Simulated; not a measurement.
## TaS2 (P-3m1): phonons up a ladder of methods

Which level is worth its cost for the vibrations of TaS2 (P-3m1)?

Calculated with an electronic-structure code; DFT PBEsol, scalar-relativistic, plane waves, PAW; PAW set soft_1, in the first sound run; inputs show where later runs differ.

**1. Starting point**

It takes space group P-3m1 (No. 164, trigonal). The conventional cell has a = 3.350 Å, b = 3.350 Å, c = 5.860 Å, α = 90.00°, β = 90.00°, γ = 120.00°. Nearest to Ta lie 6 S at 2.43 Å. Nearest to S lie 3 Ta at 2.43 Å. Farther neighbours and most contacts between anions are not listed.

As a file:

```cif
data_structure
_symmetry_space_group_name_H-M 'P 1'
_symmetry_Int_Tables_number 1
_cell_length_a 3.3500
_cell_length_b 3.3500
_cell_length_c 5.8600
_cell_angle_alpha 90.000
_cell_angle_beta 90.000
_cell_angle_gamma 120.000
_cell_volume 56.95
loop_
_atom_site_label
_atom_site_type_symbol
_atom_site_fract_x
_atom_site_fract_y
_atom_site_fract_z
_atom_site_occupancy
Ta1 Ta 0.00000 0.00000 0.00000 1
S2 S 0.33333 0.66667 0.25000 1
S3 S 0.66667 0.33333 0.75000 1
```

**2. Coarse relaxation**

The start is far from rest, so a relaxation with loose tolerances brings it close first.

Contents of input.yaml:

```yaml
crystal:
  lattice:
    - [3.35, 0.0, 0.0]
    - [-1.675, 2.9011851027, 0.0]
    - [0.0, 0.0, 5.86]
  atoms:
    - { symbol: Ta, position: [0.0, 0.0, 0.0] }
    - { symbol: S, position: [0.3333333333, 0.6666666667, 0.25] }
    - { symbol: S, position: [0.6666666667, 0.3333333333, 0.75] }
kpoints:
  mp_grid: { grid: [9, 9, 4] }
hamiltonian:
  xc: pbesol
  pseudopotentials: { kind: paw, paw: { folder: soft_1 }, xc_functional: pbe }
scf:
  occupations: { method: gaussian, width: 0.1 }
output:
  forces: true
  stress: true
  eigenvalues: true
relax:
  adjacent_minimum: "off"
  f_tol: 0.05
  max_steps: 80
  cell: { stress_tol: 0.5 }
```

Started as:

```sh
> dft run input.yaml --threads 4 --pin off --max-ram 16384MiB --backend cpu --events-out ev --progress --plain --runs-dir out
```

Numbers of over 12 decimals in the logs are rounded to 6 here.

The program printed:

```text
The last accepted step is kept in <dir> (removed where the run ends without a failure and the disk answers)
Engine: dft, aarch64-unknown-linux-gnu
Pseudopotentials: kind: paw
Pseudopotential: Ta, paw, valence charge 13, recommended cutoff 420 eV (normal), soft_1/Ta.paw
Pseudopotential: S, paw, valence charge 6, recommended cutoff 420 eV (normal), soft_1/S.paw
Functional definition: PBEsol
[...]
F+E_penalty+E_count = -11580.48692370 eV   max|allowed force component| = 1.579e-2 eV/Å   (the final SCF, on the basis selected at the relaxed cell)
  cell:  # Å, volume = 56.5313 Å³
    - [3.319213, 0, 7.074627824946925e-19]
    - [-1.659606, 2.874523, -3.53731391247341e-19]
    - [1.2375319120606137e-18, 0, 5.925001]
  atoms:
    - { symbol: Ta, position: [0, 0, 0] }
    - { symbol: S, position: [0.333333, 0.666667, 0.259778] }
    - { symbol: S, position: [0.666667, 0.333333, 0.740222] }
[key lines of the parts left out:]
SCF converged after 3 iterations
Free energy (F): -11580.486924 eV
Fermi energy:    10.583171 eV
P = ⅓ Tr σ = 0.1012 GPa (1.012 kbar)
```

Wall time 3.5 s (4 threads of Arm Neoverse V1, shared host); peak memory 0.35 GiB.

Step by step:

```
step  energy less that of the first step (eV)  largest force component (eV/Å)  pressure (GPa)  volume (Å³)
   1                                   0.0000                          0.9903            4.44        56.95
   2                                  -0.0021                          0.7817           -1.19        53.91
   3                                  -0.0647                          0.0168           -0.42        56.43
   4                                  -0.0663                          0.0157            0.10        56.53
  5*                                  -0.0662                          0.0158            0.10        56.53
```

Relaxation steps marked * repeat the geometry before them on a plane-wave basis chosen anew for their cell, so energy and pressure can jump there.

Forces are held to the 12 operations that the run works with; a distortion that breaks them can't arise in this run.

```csv
"conventional cell, symmetrised",before,after,change
a (Å),3.350,3.319,-0.9 %
b (Å),3.350,3.319,-0.9 %
c (Å),5.860,5.925,+1.1 %
volume (Å³/atom),18.98,18.84,-0.7 %
```

The atoms that moved most (Å, as changes of fractional coordinates times the final cell):

```
atom     dx     dy      dz  length
  S2  0.000  0.000   0.058   0.058
  S3  0.000  0.000  -0.058   0.058
```

The relaxed structure:

```xyz
3
Lattice="3.3192 0.0000 0.0000 -1.6596 2.8745 0.0000 0.0000 0.0000 5.9250" Properties=species:S:1:pos:R:3 pbc="T T T"
Ta    0.0000    0.0000    0.0000
S     0.0000    1.9163    1.5392
S     1.6596    0.9582    4.3858
```

Numbers from this step:

```
pressure          : 0.1012 GPa
volume per atom   : 18.84 Å³
gap on the k-mesh : 0 eV
```

In this step the volume went from 18.98 to 18.84 Å³/atom.

**3. Relaxation**

Harmonic phonons are second derivatives at a point where the forces vanish, and they are wanted at zero stress, so atoms and cell are relaxed first.

input.yaml, the sections that differ from step 2:

```yaml
crystal:
  lattice:
    - [3.3192128028, 0.0, 0.0]
    - [-1.6596064014, 2.8745226078, 0.0]
    - [0.0, 0.0, 5.9250013161]
  atoms:
    - { symbol: Ta, position: [0.0, 0.0, 0.0] }
    - { symbol: S, position: [0.3333333333, 0.6666666667, 0.2597778088] }
    - { symbol: S, position: [0.6666666667, 0.3333333333, 0.7402221912] }
kpoints:
  mp_grid: { grid: [15, 15, 8] }
output:
  forces: true
  stress: true
  eigenvalues: true
  write_density: true
  write_potential: true
  elf: true
  volumetric_format: npy
relax:
  adjacent_minimum: "off"
  f_tol: 0.005
  max_steps: 80
  cell: { stress_tol: 0.05 }
# hamiltonian, scf: as in step 2
```

The program printed:

```text
[...]
Crystal: 3 atoms, lattice volume = 56.531 Å³
Basis set: ecut = 420 eV, 1123 PW (Γ), exchange–correlation on 48×48×80 points (8 copies of the dense FFT grid, shifted against one another)
Bands: 17, of which v1, the nominal top of the filled ones, is band 13 counted from 1 (12 counted from 0)
Symmetry: 12 space group operations
[...]
k-points: 192 of 1800
[...]
SCF iter   1: F=—  HF=-11582.105324 eV  |F-HF|=—  |Δ(HF+E_count)|=         —  Δρ=6.09e-2  dr2=8.82e0  ethr=3.10e-3  ⟨swp⟩=6.1  Hψ=19871  notcnv=0
[...]
SCF iter   9: F=-11580.491769 eV  HF=-11580.491769 eV  |F-HF|=7.08e-9  |Δ(HF+E_count)|=   1.74e-7  Δρ=4.14e-6  dr2=1.63e-8  ethr=4.00e-10  ⟨swp⟩=13.3  Hψ=26550  notcnv=0
SCF 1 converged in 9 iterations: F = -11580.491769 eV  dr2 = 1.63e-8
[...]
relax step   1: F+E_penalty+E_count = -11580.49176860 eV  Δ(F+E_penalty+E_count) = +0.000e0 eV  max|allowed force component| = 4.481e-3 eV/Å  Δτ_max = 0.0000 Å  P = +0.055 GPa  Ω = 56.531 Å³  (9 SCF iters, dr2 threshold 1.00e-7 eV, accepted)
Crystal: 3 atoms, lattice volume = 56.623 Å³
[...]
SCF iter   5: F=-11580.491772 eV  HF=-11580.491772 eV  |F-HF|=6.73e-10  |Δ(HF+E_count)|=   3.08e-8  Δρ=3.08e-6  dr2=9.28e-9  ethr=1.07e-10  ⟨swp⟩=8.1  Hψ=22598  notcnv=0
SCF 2 converged in 5 iterations: F = -11580.491772 eV  dr2 = 9.28e-9
relax step   2: F+E_penalty+E_count = -11580.49177177 eV  Δ(F+E_penalty+E_count) = -3.174e-6 eV  max|allowed force component| = 1.065e-3 eV/Å  Δτ_max = 0.0019 Å  P = -0.006 GPa  Ω = 56.623 Å³  energy of the carried Pulay correction = -2.003e-5 eV  (5 SCF iters, dr2 threshold 2.68e-8 eV, accepted)
[...]
SCF iter   6: F=-11580.491794 eV  HF=-11580.491794 eV  |F-HF|=9.09e-12  |Δ(HF+E_count)|=  1.09e-11  Δρ=9.48e-8  dr2=1.24e-11  ethr=1.00e-12  ⟨swp⟩=7.3  Hψ=15727  notcnv=0
SCF 3 converged in 6 iterations: F = -11580.491794 eV  dr2 = 1.24e-11
relax step   3: F+E_penalty+E_count = -11580.49179364 eV  Δ(F+E_penalty+E_count) = -2.186e-5 eV  max|allowed force component| = 1.074e-3 eV/Å  Δτ_max = 0.0000 Å  P = -0.006 GPa  Ω = 56.623 Å³  stress off target by 1.30e-2 GPa  SCF on the basis re-selected at this cell (its energy is not comparable with the rows above)  (6 SCF iters)
basis re-selected at this cell: Δ(F+E_penalty+E_count) = -2.186e-5 eV, ΔP = -0.000 GPa vs the last step (what re-selecting the basis moved, of the pressure what is left beyond the Pulay correction that the steps carried, after the strain that the cell walked since its last selection, with what the two solves' SCF thresholds leave and, on support functions, any second-order correction that the steps lacked; it is no m [...]
SCF converged after 6 iterations
Free energy (F): -11580.491794 eV
[...]
Internal energy: -11580.484825 eV  (E = F + TS)
E sigma→0 (E₀):  -11580.488309 eV
Entropy (-TS):   -0.006969 eV (-2.323 meV/atom)
Fermi energy:    10.600826 eV
[...]
--- Forces (eV/Å), atoms counted from 1 ---
  atom   1  Ta     0.00000000     0.00000000     0.00000000
  atom   2  S      0.00000000    -0.00000000    -0.00107374
  atom   3  S      0.00000000     0.00000000     0.00107374
  max |Σ_I F_I| component: 1.73e-18 eV/Å
--- Stress (GPa, compression-positive) ---
       -0.012985      -0.000000       0.000000
        0.000000      -0.012985       0.000000
        0.000000       0.000000       0.008301
  P = ⅓ Tr σ = -0.0059 GPa (-0.059 kbar)
--- Band table (eV; the first three rows and the last of 192) ---
  k-point 0: bands = [... 9 lower, 9.2991, 10.0555, 10.0555, 10.5288, 10.7921, 10.7921, 14.4593, 14.4593]
  k-point 1: bands = [... 9 lower, 8.8334, 10.0306, 10.0306, 10.7878, 10.7878, 10.8579, 14.5207, 14.5207]
  k-point 2: bands = [... 9 lower, 8.0116, 9.9721, 9.9721, 10.7773, 10.7773, 11.2960, 14.6726, 14.6726]
  k-point 191: bands = [... 9 lower, 6.7454, 7.0761, 7.0761, 11.8825, 11.8825, 12.1794, 15.7712, 15.7712]
--- Relaxed structure (2 steps of the walk, 2 accepted, 1 SCFs on fresh bases) ---
[...]
cell:  # Å, volume = 56.6234 Å³
    - [3.319422, 0.0, 0.0]
    - [-1.659711, 2.874704, 0]
    - [0.0, 0, 5.933906]
  atoms:
    - { symbol: Ta, position: [0, 0, 0.0] }
    - { symbol: S, position: [0.333333, 0.666667, 0.259449] }
    - { symbol: S, position: [0.666667, 0.333333, 0.740551] }
```

Run time: 8.4 s. Hardware: 4 threads; peak memory 0.48 GiB; 32 s of CPU time.

The steps of the relaxation:

```
step  energy less that of the first step (eV)  largest force component (eV/Å)  pressure (GPa)  volume (Å³)
   1                                   0.0000                          0.0045            0.06        56.53
   2                                   0.0000                          0.0011           -0.01        56.62
  3*                                   0.0000                          0.0011           -0.01        56.62
```

Relaxation steps marked * repeat the geometry before them on a plane-wave basis chosen anew for their cell, so energy and pressure can jump there.

The run keeps the 12 symmetry operations that it works with, so distortions that break them were not tested.

```csv
"conventional cell, symmetrised",before,after,change
a (Å),3.319,3.319,+0.0 %
b (Å),3.319,3.319,+0.0 %
c (Å),5.925,5.934,+0.2 %
volume (Å³/atom),18.84,18.87,+0.2 %
```

The relaxed structure:

```cif
data_structure
_symmetry_space_group_name_H-M 'P 1'
_symmetry_Int_Tables_number 1
_cell_length_a 3.3194
_cell_length_b 3.3194
_cell_length_c 5.9339
_cell_angle_alpha 90.000
_cell_angle_beta 90.000
_cell_angle_gamma 120.000
_cell_volume 56.62
loop_
_atom_site_label
_atom_site_type_symbol
_atom_site_fract_x
_atom_site_fract_y
_atom_site_fract_z
_atom_site_occupancy
Ta1 Ta 0.00000 0.00000 0.00000 1
S2 S 0.33333 0.66667 0.25945 1
S3 S 0.66667 0.33333 0.74055 1
```

Numbers from this step:

```yaml
pressure: -0.005890 GPa
volume_per_atom: 18.87 Å³
```

ELF in the ac plane at fractional y = 0.333, with atoms of S within 0.2 Å of it. It is the smooth field of the valence electrons, not physical close to the nuclei.

Values, 24 rows by 14 columns, each cell a mean:
```
0.18 0.23 0.26 0.24 0.17 0.16 0.25 0.39 0.48 0.52 0.50 0.44 0.32 0.21
0.20 0.18 0.19 0.17 0.17 0.26 0.43 0.59 0.65 0.67 0.66 0.62 0.51 0.34
0.32 0.19 0.15 0.15 0.23 0.44 0.64 0.74 0.75 0.73 0.74 0.75 0.70 0.55
0.49 0.27 0.18 0.20 0.38 0.64 0.78 0.79 0.70 0.57 0.63 0.75 0.80 0.73
0.64 0.37 0.22 0.26 0.52 0.76 0.82 0.71 0.37 0.12 0.22 0.55 0.79 0.81
0.68 0.39 0.20 0.26 0.55 0.79 0.82 0.61 0.17 0.01 0.06 0.39 0.75 0.83
0.66 0.35 0.16 0.22 0.52 0.78 0.83 0.66 0.27 0.06 0.14 0.47 0.78 0.83
0.61 0.29 0.11 0.16 0.46 0.76 0.85 0.82 0.66 0.50 0.57 0.75 0.85 0.83
0.49 0.18 0.06 0.09 0.33 0.67 0.83 0.89 0.90 0.90 0.90 0.90 0.87 0.78
0.29 0.09 0.04 0.05 0.18 0.48 0.73 0.85 0.90 0.92 0.91 0.89 0.81 0.63
0.11 0.04 0.03 0.03 0.07 0.21 0.45 0.67 0.80 0.84 0.83 0.75 0.57 0.33
0.05 0.04 0.05 0.05 0.05 0.07 0.14 0.29 0.44 0.54 0.50 0.37 0.21 0.09
0.11 0.19 0.25 0.24 0.15 0.08 0.05 0.05 0.08 0.10 0.09 0.06 0.05 0.05
0.31 0.47 0.55 0.52 0.40 0.22 0.10 0.04 0.03 0.03 0.03 0.03 0.06 0.13
0.54 0.67 0.72 0.70 0.60 0.41 0.21 0.08 0.03 0.02 0.02 0.04 0.11 0.29
0.66 0.76 0.79 0.78 0.70 0.53 0.32 0.13 0.04 0.02 0.03 0.06 0.19 0.42
0.72 0.80 0.83 0.82 0.76 0.61 0.39 0.18 0.07 0.03 0.04 0.10 0.26 0.51
0.73 0.81 0.83 0.82 0.77 0.63 0.43 0.22 0.09 0.04 0.05 0.12 0.30 0.54
0.70 0.77 0.80 0.79 0.74 0.61 0.43 0.24 0.11 0.06 0.07 0.15 0.31 0.53
0.60 0.66 0.68 0.67 0.63 0.53 0.39 0.24 0.13 0.09 0.10 0.16 0.30 0.46
0.37 0.40 0.40 0.40 0.39 0.35 0.29 0.22 0.15 0.12 0.13 0.17 0.24 0.32
0.23 0.24 0.25 0.25 0.22 0.21 0.21 0.20 0.18 0.17 0.17 0.18 0.20 0.21
0.18 0.23 0.25 0.24 0.18 0.15 0.16 0.20 0.22 0.23 0.22 0.20 0.18 0.16
0.18 0.25 0.29 0.27 0.19 0.14 0.17 0.24 0.30 0.33 0.32 0.27 0.20 0.16
```
Columns run along a (3.3 Å), rows up along c (5.9 Å). Atoms in or near the plane, at fractional coordinates: S at (0.67, 0.74).

Electrostatic potential energy in the ac plane at fractional y = 0.333, with atoms of S within 0.2 Å of it. With pseudopotentials it is smooth inside the atoms' cores, unlike the true potential.

Ten even steps from '0' (-32 eV) to '9' (15 eV):
```
66555678889999887
76666778888888888
77777788887777888
88888888764345678
88888887530001468
89999887300000147
89999986200210037
89999986101220037
89999986200110047
99999987410000258
99999998742113578
99999999876667889
99999999998888999
99999999999999999
99999999999999999
99999999999999999
99999999999999999
99999999999999999
99999999999999999
98888899999999999
88878889999999999
88777889999999999
88777889999999999
88777889999999999
88777889999999998
87777888999999998
77777788999999988
76666778899999988
66555678899999887
65555678889999887
```
Columns run along a (3.3 Å; values clipped at the 3rd and 97th percentile), rows up along c (5.9 Å). Atoms in or near the plane, at fractional coordinates: S at (0.67, 0.74).

Valence density in the ac plane at fractional y = 0.333, with atoms of S within 0.2 Å of it. It is the smooth field of the valence electrons, not physical close to the nuclei.

Ten even steps from '_' (0.0 e/Å³) to '@' (1.2 e/Å³):
```
--==++++==--::::::::::::::::::::::
::----==----::::::------------::::
::::::::::::::----==++++++++==----
::::::..::::--==++**##%%%%##**++--
--::......::--++##@@@@@@@@@@%%**==
--::......::--**%%@@%%**##@@@@%%++
--........::==**@@@@++::--##@@%%++
--....__..::--**@@%%==..::**@@%%++
::..______..--++%%@@##++++%%@@##==
..________..::==##@@@@@@@@@@%%**--
..__________..--++##@@@@@@%%**==::
______________..--==++****++==::..
________________..::------::::..__
__________________............____
__________________________________
__________________________________
__________________________________
__........________________________
....::::::....____________________
..::------::....________________..
::--======--::..________________..
--==++++==--::....____________..::
--==++++++==--....____________..::
--==++++++==--::..____________..::
--========--::....____________..::
::--======--::....____________..::
::--======--::....__________....::
::====++==--::......________....::
--==++++++--::..................::
--==****++--::..................::
```
Columns run along a (3.3 Å), rows up along c (5.9 Å). Atoms in or near the plane, at fractional coordinates: S at (0.67, 0.74).

In this step the volume went from 18.84 to 18.87 Å³/atom.

**4. Relaxing to small forces for the phonons**

Phonons need a cell at rest on their own settings, so the relaxation is repeated with tight tolerances on forces and stress on the k mesh and occupations of the first response run.

input.yaml, the sections that differ from step 3:

```yaml
crystal:
  lattice:
    - [3.3194217588, 0.0, 0.0]
    - [-1.6597108794, 2.874703569, 0.0]
    - [0.0, 0.0, 5.9339059592]
  atoms:
    - { symbol: Ta, position: [0.0, 0.0, 0.0] }
    - { symbol: S, position: [0.3333333333, 0.6666666667, 0.2594494337] }
    - { symbol: S, position: [0.6666666667, 0.3333333333, 0.7405505663] }
scf:
  occupations: { method: methfessel_paxton, width: 0.2 }
output:
  forces: true
  stress: true
  eigenvalues: true
relax:
  adjacent_minimum: "off"
  f_tol: 0.001
  max_steps: 60
  cell: { stress_tol: 0.01 }
# kpoints, hamiltonian: as in step 3
```

The program printed:

```text
[...]
Crystal: 3 atoms, lattice volume = 56.623 Å³
Basis set: ecut = 420 eV, 1123 PW (Γ), exchange–correlation on 48×48×80 points (8 copies of the dense FFT grid, shifted against one another)
Bands: 17, of which v1, the nominal top of the filled ones, is band 13 counted from 1 (12 counted from 0)
Symmetry: 12 space group operations
[...]
k-points: 192 of 1800
[...]
--- Relaxed structure (3 steps of the walk, 3 accepted, 1 SCFs on fresh bases) ---
[...]
cell:  # Å, volume = 56.6377 Å³
    - [3.318891, 0.0, 1.012411613765597e-19]
    - [-1.659446, 2.874244, 0]
    - [1.8098198254427703e-19, 0.0, 5.937299]
  atoms:
    - { symbol: Ta, position: [0, 0, 0] }
    - { symbol: S, position: [0.333333, 0.666667, 0.259345] }
    - { symbol: S, position: [0.666667, 0.333333, 0.740655] }
[key lines of the parts left out:]
SCF converged after 10 iterations
Free energy (F): -11580.488337 eV
Fermi energy:    10.598367 eV
P = ⅓ Tr σ = 0.0030 GPa (0.030 kbar)
```

Wall time 11 s (4 threads); peak memory 0.47 GiB.

Little changed from the start: no atom moved by 0.005 Å and no cell edge by 0.1 %.

Numbers from this step:

* pressure: 0.002954 GPa
* volume per atom: 18.88 Å³

The largest force component left is 0.12 meV/Å and the pressure is 0.003 GPa, within the tolerances set. The cell now holds 18.88 Å³/atom.

(Part 1 of 3 ends here.)

[Logs are printed without paths, hosts, clocks, repeated set-up lines and the standing remarks that a program may print on its own settings, such as how far it seeks lower states.]

[Hosts, paths, dates, database ids (printed as entryN), source tags and the programs' standing remarks are cut or masked in the printed files.]
